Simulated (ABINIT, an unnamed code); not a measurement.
# A GW chain in ABINIT: PtSeS (P3m1), part 2 of 3

How does a plane-wave GW calculation on PtSeS (P3m1) run from the first input to the gap?

ABINIT 10.8.3; LDA and many-body steps on it, plane waves. Known limits of the many-body steps: not at the basis limit; exchange with frozen shells missing; no spin polarisation; d states lean on the start; no spin-orbit coupling; coarse k mesh.

So far. Step 2 (Ground state): The gap is indirect, with the least direct gap 0.76 eV higher.

### Step 3. Bands along the symmetry lines

Level of this step: DFT, LDA, plane waves, norm-conserving pseudopotentials (ABINIT).

Levels along a band path, at the cheap level, show where the edges lie and whether the meshes to come will hold them.

run.abi

```
acell 3*1.0 Angstrom
rprim 
  3.682483399834 -0.000000000008 0.000000000000
  -1.841241699910 3.189124173275 0.000000000000
  0.000000000000 0.000000000000 5.426380000000
ntypat 3
znucl 78 34 16
natom 3
typat 1 2 3
xred 
  0.333333333333 0.666666666667 0.008069000000
  -0.000000000000 0.000000000000 0.761670000000
  0.666666666667 0.333333333333 0.230261000000
pp_dirpath "pseudos"
pseudos "Pt.upf, Se.upf, S.upf"
ecut 39
iscf -2
irdden 1
kptopt 0
nkpt 75
kpt 
  0.00000000 0.00000000 0.00000000
  0.06250000 0.00000000 0.00000000
  0.12500000 0.00000000 0.00000000
  0.18750000 0.00000000 0.00000000
  0.25000000 0.00000000 0.00000000
  0.31250000 0.00000000 0.00000000
  0.37500000 0.00000000 0.00000000
  0.43750000 0.00000000 0.00000000
  0.50000000 0.00000000 0.00000000
  0.47916667 0.04166667 0.00000000
  0.45833333 0.08333333 0.00000000
  0.43750000 0.12500000 0.00000000
  0.41666666 0.16666666 0.00000000
  0.39583333 0.20833333 0.00000000
  0.37500000 0.25000000 0.00000000
  0.35416666 0.29166666 0.00000000
  0.33333333 0.33333333 0.00000000
  0.29166666 0.29166666 0.00000000
  0.25000000 0.25000000 0.00000000
  0.20833333 0.20833333 0.00000000
  0.16666666 0.16666666 0.00000000
  0.12500000 0.12500000 0.00000000
  0.08333333 0.08333333 0.00000000
  0.04166667 0.04166667 0.00000000
  0.00000000 0.00000000 0.00000000
  0.00000000 0.00000000 0.06250000
  0.00000000 0.00000000 0.12500000
  0.00000000 0.00000000 0.18750000
  0.00000000 0.00000000 0.25000000
  0.00000000 0.00000000 0.31250000
  0.00000000 0.00000000 0.37500000
  0.00000000 0.00000000 0.43750000
  0.00000000 0.00000000 0.50000000
  0.06250000 0.00000000 0.50000000
  0.12500000 0.00000000 0.50000000
  0.18750000 0.00000000 0.50000000
  0.25000000 0.00000000 0.50000000
  0.31250000 0.00000000 0.50000000
  0.37500000 0.00000000 0.50000000
  0.43750000 0.00000000 0.50000000
  0.50000000 0.00000000 0.50000000
  0.47916667 0.04166667 0.50000000
  0.45833333 0.08333333 0.50000000
  0.43750000 0.12500000 0.50000000
  0.41666666 0.16666666 0.50000000
  0.39583333 0.20833333 0.50000000
  0.37500000 0.25000000 0.50000000
  0.35416666 0.29166666 0.50000000
  0.33333333 0.33333333 0.50000000
  0.29166666 0.29166666 0.50000000
  0.25000000 0.25000000 0.50000000
  0.20833333 0.20833333 0.50000000
  0.16666666 0.16666666 0.50000000
  0.12500000 0.12500000 0.50000000
  0.08333333 0.08333333 0.50000000
  0.04166667 0.04166667 0.50000000
  0.00000000 0.00000000 0.50000000
  0.50000000 0.00000000 0.50000000
  0.50000000 0.00000000 0.43750000
  0.50000000 0.00000000 0.37500000
  0.50000000 0.00000000 0.31250000
  0.50000000 0.00000000 0.25000000
  0.50000000 0.00000000 0.18750000
  0.50000000 0.00000000 0.12500000
  0.50000000 0.00000000 0.06250000
  0.50000000 0.00000000 0.00000000
  0.33333333 0.33333333 0.50000000
  0.33333333 0.33333333 0.43750000
  0.33333333 0.33333333 0.37500000
  0.33333333 0.33333333 0.31250000
  0.33333333 0.33333333 0.25000000
  0.33333333 0.33333333 0.18750000
  0.33333333 0.33333333 0.12500000
  0.33333333 0.33333333 0.06250000
  0.33333333 0.33333333 0.00000000
istwfk *1
nband 27
nbdbuf 2
tolwfr 1e-08
nstep 40
prtwf 0
prtvol 0
indata_prefix "in"
outdata_prefix "out"
tmpdata_prefix "tmp"
```

On the command line:

```console
> OMP_NUM_THREADS=1 mpirun -n 4 abinit run.abi > log
```

Numbers of over 12 decimals in the logs are rounded to 6 here.

Output:

```text
.Version 10.8.3 of ABINIT. v10.8.2 released Aug 2026.

 Symmetries : space group P3 m 1 (#156); Bravais hP (primitive hexag.)
[... echo of the input left out ...]
== DATASET  1 ==================================================================
-   mpi_nproc: 4, omp_nthreads: 1 (-1 if OMP is not activated)

--- !DatasetInfo
iteration_state: {dtset: 1, }
dimensions: {natom: 3, nkpt: 75, mband: 27, nsppol: 1, nspinor: 1, nspden: 1, mpw: 5057, }
cutoff_energies: {ecut:  39.0, pawecutdg:  -1.0, }
electrons: {nelect:   4.00000000E+01, charge:   0.00000000E+00, occopt:   1.00000000E+00, tsmear:   1.00000000E-02, }

 Real(R)+Recip(G) space primitive vectors, cartesian coordinates (Bohr,Bohr^-1):
 R(1)=  6.9588851  0.0000000  0.0000000  G(1)=  0.1437012  0.0829659  0.0000000
 R(2)= -3.4794425  6.0265713  0.0000000  G(2)=  0.0000000  0.1659318  0.0000000
 R(3)=  0.0000000  0.0000000 10.2543721  G(3)=  0.0000000  0.0000000  0.0975194
 Unit cell volume ucvol=  4.3005008E+02 bohr^3
 Angles (23,13,12)=  9.00000000E+01  9.00000000E+01  1.20000000E+02 degrees

 getcut: wavevector=  0.0000  0.0000  0.0000  ngfft=  40  40  60
         ecut(hartree)=     39.000   => boxcut(ratio)=   2.04467

--- Pseudopotential description ------------------------------------------------
- Pt Generated using ONCVPSP code by D. R. Hamann
- 78.00000  18.00000  180309                  znucl, zion, pspdat
12 -1012 3 -1 1340                            pspcod,pspxc,lmax,lloc,mmax
     nproj     2     2     2     2
  pspatm : epsatm=   26.53268550
         --- l  ekb(1:nproj) -->
             0   18.400652    1.770248
             1    8.032970    1.205561
             2    2.335004    0.351029
[...]
pspatm: atomic psp has been read  and splines computed

- Se Generated using ONCVPSP code by D. R. Hamann
- 34.00000  16.00000  180309                  znucl, zion, pspdat
12 -1012 2 -1 1198                            pspcod,pspxc,lmax,lloc,mmax
     nproj     2     2     2     0
  pspatm : epsatm=   28.37707470
         --- l  ekb(1:nproj) -->
[...]
pspatm: atomic psp has been read  and splines computed

- S Generated using ONCVPSP code by D. R. Hamann
- 16.00000   6.00000  180309                  znucl, zion, pspdat
12 -1012 2 -1 1132                            pspcod,pspxc,lmax,lloc,mmax
     nproj     2     2     2     0
  pspatm : epsatm=    8.64647033
         --- l  ekb(1:nproj) -->
[...]
pspatm: atomic psp has been read  and splines computed

--------------------------------------------------------------------------------

================================================================================
 prteigrs : about to open file out_EIG
 Non-SCF case, kpt    1 (  0.00000  0.00000  0.00000), residuals and eigenvalues=
  8.61E-09  2.31E-09  7.15E-09  9.21E-09  3.66E-09  9.22E-09  5.06E-09  7.83E-09
[...]
Non-SCF case, kpt    2 (  0.06250  0.00000  0.00000), residuals and eigenvalues=
[...]
Non-SCF case, kpt    3 (  0.12500  0.00000  0.00000), residuals and eigenvalues=
[...]
Non-SCF case, kpt   74 (  0.33333  0.33333  0.06250), residuals and eigenvalues=
[...]
Non-SCF case, kpt   75 (  0.33333  0.33333  0.00000), residuals and eigenvalues=
[...]
2.4428E-02  2.6404E-02  7.5510E-02  7.8853E-02  1.1143E-01  1.3877E-01
  1.7550E-01  1.8367E-01  2.4601E-01  2.5706E-01  4.0272E-01  5.1815E-01
[...]
--- !ResultsGS
iteration_state: {dtset: 1, }
comment   : Summary of ground state results
lattice_vectors:
- [  6.9588851,  -0.0000000,   0.0000000, ]
- [ -3.4794425,   6.0265713,   0.0000000, ]
- [  0.0000000,   0.0000000,  10.2543721, ]
lattice_lengths: [   6.95889,    6.95889,   10.25437, ]
lattice_angles: [ 90.000,  90.000, 120.000, ] # degrees, (23, 13, 12)
lattice_volume:   4.3005008E+02
convergence: {deltae:  0.000E+00, res2:  0.000E+00, residm:  9.987E-09, diffor:  0.000E+00, }
etotal    :  -2.62966916E+02
entropy   :   0.00000000E+00
fermie    :   2.31814300E-01
cartesian_stress_tensor: null
pressure_GPa: null
xred      :
- [  3.3333E-01,   6.6667E-01,   8.0690E-03, Pt]
- [ -3.3336E-13,   3.3325E-13,   7.6167E-01, Se]
- [  6.6667E-01,   3.3333E-01,   2.3026E-01,  S]
cartesian_forces: null
force_length_stats: {min: null, max: null, mean: null, }

 Integrated electronic density in atomic spheres:
 ------------------------------------------------
 Atom  Sphere_radius  Integrated_density
[...]
================================================================================

 ----iterations are completed or convergence reached----

 Mean square residual over all n,k,spin=   58.261E-10; max=  99.873E-10
 reduced coordinates (array xred) for    3 atoms
[...]
cartesian coordinates (angstrom) at end:
    1      2.83e-12     2.126083     0.043785
    2     -1.84e-12     1.06e-12     4.133111
    3      1.841242     1.063041     1.249484
 length scales=  1.889726125908  1.889726125908  1.889726125908 bohr
              =  1.000000000000  1.000000000000  1.000000000000 angstroms
 prteigrs : about to open file out_EIG
 Eigenvalues (hartree) for nkpt=  75  k points:
 kpt#   1, nband= 27, wtk=  1.00000, kpt=  0.0000  0.0000  0.0000 (reduced coord)
[...]
kpt#   2, nband= 27, wtk=  1.00000, kpt=  0.0625  0.0000  0.0000 (reduced coord)
[...]
kpt#   3, nband= 27, wtk=  1.00000, kpt=  0.1250  0.0000  0.0000 (reduced coord)
[...]
kpt#  74, nband= 27, wtk=  1.00000, kpt=  0.3333  0.3333  0.0625 (reduced coord)
[...]
0.55524    0.56803    0.60950
 kpt#  75, nband= 27, wtk=  1.00000, kpt=  0.3333  0.3333  0.0000 (reduced coord)
[...]
-1.54130   -0.25266   -0.23651    0.00439    0.02443    0.02640    0.07551    0.07885
   0.11143    0.13877    0.17550    0.18367    0.24601    0.25706    0.40272    0.51815
   0.55676    0.57072    0.61100

== END DATASET(S) ==============================================================
================================================================================

 -outvars: echo values of variables after computation  --------
            nband          27
             nkpt          75
          spgroup         156
 [... the other variables as echoed above ...]

 Calculation completed.
```

Numbers from this step:

| Property | Result |
| --- | --- |
| gap | 0.3766 eV |
| k of the valence top | 0.0417, 0.0417, 0 |
| k of the conduction bottom | 0.3333, 0.3333, 0 |
| least direct gap | 1.145 eV |

The gap is 0.377 eV, −0.010 eV from the run before at this level.

The electronic bands at the labelled points (eV, zero at the top of the highest filled band):

```tsv
point	band 17	band 18	band 19	band 20	band 21	band 22	band 23	band 24
Γ	-2.07	-0.86	-0.86	-0.01	1.97	1.97	4.15	4.54
halfway	-2.93	-1.56	-1.28	-0.89	1.26	1.91	5.16	6.49
M	-3.00	-2.80	-2.80	-2.46	1.22	2.26	4.76	5.94
halfway	-3.12	-2.81	-2.26	-1.38	0.93	1.25	4.80	7.11
K	-3.29	-2.54	-1.54	-1.32	0.38	0.68	4.64	7.78
halfway	-2.94	-1.89	-1.68	-0.34	0.94	1.62	5.54	6.96
Γ	-2.07	-0.86	-0.86	-0.01	1.97	1.97	4.15	4.54
halfway	-2.17	-0.96	-0.96	-0.79	2.16	2.16	4.66	5.23
A	-2.46	-1.38	-1.05	-1.05	2.36	2.36	5.08	6.08
halfway	-2.85	-1.37	-1.12	-0.91	0.70	1.61	4.90	6.46
L	-2.97	-2.66	-2.52	-1.40	1.59	1.77	4.37	5.14
halfway	-3.12	-2.94	-1.93	-1.66	1.42	1.98	5.09	6.10
H	-3.50	-3.07	-1.95	-1.78	1.53	2.01	6.22	7.22
halfway	-2.85	-1.40	-1.34	-1.03	0.67	1.39	5.55	6.72
A	-2.46	-1.38	-1.05	-1.05	2.36	2.36	5.08	6.08
jump to L	-2.97	-2.66	-2.52	-1.40	1.59	1.77	4.37	5.14
halfway	-2.98	-2.69	-2.67	-1.97	1.63	1.92	4.17	5.63
M	-3.00	-2.80	-2.80	-2.46	1.22	2.26	4.76	5.94
jump to H	-3.50	-3.07	-1.95	-1.78	1.53	2.01	6.22	7.22
halfway	-3.33	-2.86	-1.78	-1.59	0.96	1.32	5.36	7.76
K	-3.29	-2.54	-1.54	-1.32	0.38	0.68	4.64	7.78
```

### Step 4. Empty states on the mesh, 3×3×2 mesh, 135 bands

The sums over transitions need many empty states on a uniform mesh; this step solves for them.

run.abi

```
acell 3*1.0 Angstrom
rprim 
  3.682483399834 -0.000000000008 0.000000000000
  -1.841241699910 3.189124173275 0.000000000000
  0.000000000000 0.000000000000 5.426380000000
ntypat 3
znucl 78 34 16
natom 3
typat 1 2 3
xred 
  0.333333333333 0.666666666667 0.008069000000
  -0.000000000000 0.000000000000 0.761670000000
  0.666666666667 0.333333333333 0.230261000000
pp_dirpath "pseudos"
pseudos "Pt.upf, Se.upf, S.upf"
ecut 39
ngkpt 3 3 2
nshiftk 1
shiftk 0 0 0
kptopt 1
chksymbreak 0
iscf -2
irdden 1
istwfk *1
nband 135
nbdbuf 12
tolwfr 1e-09
nstep 60
prtvol 0
indata_prefix "in"
outdata_prefix "out"
tmpdata_prefix "tmp"
```

Output:

```text
.Version 10.8.3 of ABINIT. v10.8.2 released Aug 2026.

 Symmetries : space group P3 m 1 (#156); Bravais hP (primitive hexag.)
[... echo of the input left out ...]
== DATASET  1 ==================================================================
-   mpi_nproc: 4, omp_nthreads: 1 (-1 if OMP is not activated)

--- !DatasetInfo
iteration_state: {dtset: 1, }
dimensions: {natom: 3, nkpt: 6, mband: 135, nsppol: 1, nspinor: 1, nspden: 1, mpw: 5057, }
cutoff_energies: {ecut:  39.0, pawecutdg:  -1.0, }
electrons: {nelect:   4.00000000E+01, charge:   0.00000000E+00, occopt:   1.00000000E+00, tsmear:   1.00000000E-02, }

 Real(R)+Recip(G) space primitive vectors, cartesian coordinates (Bohr,Bohr^-1):
 R(1)=  6.9588851  0.0000000  0.0000000  G(1)=  0.1437012  0.0829659  0.0000000
 R(2)= -3.4794425  6.0265713  0.0000000  G(2)=  0.0000000  0.1659318  0.0000000
 R(3)=  0.0000000  0.0000000 10.2543721  G(3)=  0.0000000  0.0000000  0.0975194
 Unit cell volume ucvol=  4.3005008E+02 bohr^3
 Angles (23,13,12)=  9.00000000E+01  9.00000000E+01  1.20000000E+02 degrees

 getcut: wavevector=  0.0000  0.0000  0.0000  ngfft=  40  40  60
         ecut(hartree)=     39.000   => boxcut(ratio)=   2.04467

--- Pseudopotential description ------------------------------------------------
- Pt Generated using ONCVPSP code by D. R. Hamann
- 78.00000  18.00000  180309                  znucl, zion, pspdat
12 -1012 3 -1 1340                            pspcod,pspxc,lmax,lloc,mmax
     nproj     2     2     2     2
  pspatm : epsatm=   26.53268550
         --- l  ekb(1:nproj) -->
             0   18.400652    1.770248
             1    8.032970    1.205561
             2    2.335004    0.351029
[...]
pspatm: atomic psp has been read  and splines computed

- Se Generated using ONCVPSP code by D. R. Hamann
- 34.00000  16.00000  180309                  znucl, zion, pspdat
12 -1012 2 -1 1198                            pspcod,pspxc,lmax,lloc,mmax
     nproj     2     2     2     0
  pspatm : epsatm=   28.37707470
         --- l  ekb(1:nproj) -->
[...]
pspatm: atomic psp has been read  and splines computed

- S Generated using ONCVPSP code by D. R. Hamann
- 16.00000   6.00000  180309                  znucl, zion, pspdat
12 -1012 2 -1 1132                            pspcod,pspxc,lmax,lloc,mmax
     nproj     2     2     2     0
  pspatm : epsatm=    8.64647033
         --- l  ekb(1:nproj) -->
[...]
pspatm: atomic psp has been read  and splines computed

--------------------------------------------------------------------------------

================================================================================
 prteigrs : about to open file out_EIG
 Non-SCF case, kpt    1 (  0.00000  0.00000  0.00000), residuals and eigenvalues=
  2.73E-10  2.97E-10  5.98E-10  3.53E-10  2.08E-10  3.12E-10  4.03E-10  7.57E-10
  2.66E-10  5.86E-10  3.43E-10  7.37E-10  3.08E-10  6.16E-10  3.65E-10  8.95E-10
  5.23E-10  7.01E-10  8.64E-10  4.14E-10  8.28E-10  9.91E-10  2.92E-10  7.44E-10
[...]
1.10E-08  1.32E-06  1.37E-05  2.13E-04  6.40E-04  5.83E-05  3.47E-04
 -3.4208E+00 -1.7322E+00 -1.7322E+00 -1.7292E+00 -1.5433E+00 -1.5433E+00
 -1.5418E+00 -1.5418E+00 -1.5413E+00 -3.1349E-01 -2.2533E-01 -1.5597E-03
  1.2028E-02  1.2028E-02  1.0285E-01  1.0285E-01  1.5595E-01  2.0047E-01
[...]
2.8170E+00  2.8279E+00  2.8279E+00  2.8906E+00  2.8930E+00  2.8930E+00
  2.9315E+00  2.9315E+00  2.9383E+00  2.9848E+00  3.0556E+00  3.0560E+00
[...]
prteigrs : prtvol=0 or 1, do not print more k-points.

--- !ResultsGS
iteration_state: {dtset: 1, }
comment   : Summary of ground state results
lattice_vectors:
- [  6.9588851,  -0.0000000,   0.0000000, ]
- [ -3.4794425,   6.0265713,   0.0000000, ]
- [  0.0000000,   0.0000000,  10.2543721, ]
lattice_lengths: [   6.95889,    6.95889,   10.25437, ]
lattice_angles: [ 90.000,  90.000, 120.000, ] # degrees, (23, 13, 12)
lattice_volume:   4.3005008E+02
convergence: {deltae:  0.000E+00, res2:  0.000E+00, residm:  9.953E-10, diffor:  0.000E+00, }
etotal    :  -2.62966916E+02
entropy   :   0.00000000E+00
fermie    :   2.31814300E-01
cartesian_stress_tensor: null
pressure_GPa: null
xred      :
- [  3.3333E-01,   6.6667E-01,   8.0690E-03, Pt]
- [ -3.3336E-13,   3.3325E-13,   7.6167E-01, Se]
- [  6.6667E-01,   3.3333E-01,   2.3026E-01,  S]
cartesian_forces: null
force_length_stats: {min: null, max: null, mean: null, }

 Integrated electronic density in atomic spheres:
 ------------------------------------------------
 Atom  Sphere_radius  Integrated_density
[...]
================================================================================

 ----iterations are completed or convergence reached----

 Mean square residual over all n,k,spin=   51.370E-11; max=  99.534E-11
 reduced coordinates (array xred) for    3 atoms
[...]
-0.000000000000      0.000000000000      0.761670000000
       0.666666666666      0.333333333334      0.230261000000

 cartesian coordinates (angstrom) at end:
    1      2.83e-12     2.126083     0.043785
    2     -1.84e-12     1.06e-12     4.133111
    3      1.841242     1.063041     1.249484
 length scales=  1.889726125908  1.889726125908  1.889726125908 bohr
              =  1.000000000000  1.000000000000  1.000000000000 angstroms
 prteigrs : about to open file out_EIG
 Eigenvalues (hartree) for nkpt=   6  k points:
 kpt#   1, nband=135, wtk=  0.05556, kpt=  0.0000  0.0000  0.0000 (reduced coord)
[...]
2.60279    2.62726    2.69368    2.73505    2.73505    2.76104    2.79929    2.79929
   2.81697    2.82792    2.82792    2.89060    2.89297    2.89297    2.93148    2.93148
   2.93833    2.98484    3.05561    3.05604    3.06137    3.10453    3.10857
 prteigrs : prtvol=0 or 1, do not print more k-points.

== END DATASET(S) ==============================================================
================================================================================

 -outvars: echo values of variables after computation  --------
            nband         135
             nkpt           6
          spgroup         156
 [... the other variables as echoed above ...]

 Calculation completed.
```

Numbers from this step:

| Quantity | Value |
| --- | --- |
| gap | 0.3864 eV |
| k of the valence top | 0, 0, 0 |
| k of the conduction bottom | 0.3333, 0.3333, 0 |
| least direct gap | 1.696 eV |
| k points computed | 6 |
| lowest point of the top converged band, above the valence top | 69.6777 eV |

On this mesh the gap is 0.386 eV.

[end of part 2 of 3]

[Paths, hosts, dates, memory and timing lines, banners, echoed tables and standing remarks are left out of the program output.]

[Logs are printed without paths, hosts, clocks, repeated set-up lines and the standing remarks that a program may print on its own settings, such as how far it seeks lower states.]

[Runs of the session that timed out or met a known fault of the program may be left out.]

[Hosts, paths, dates, database ids (printed as entryN), source tags and the programs' standing remarks are cut or masked in the printed files.]

[G0W0 gaps are taken among the corrected bands and points alone; a level outside them can change the order at an edge.]

[Where the unnamed code stands beside ABINIT at settings called matched, ABINIT's density can come from a denser mesh and the files from another edition; pairs whose starting gaps differed by over 0.03 eV were left out, so agreement reads better than it is.]
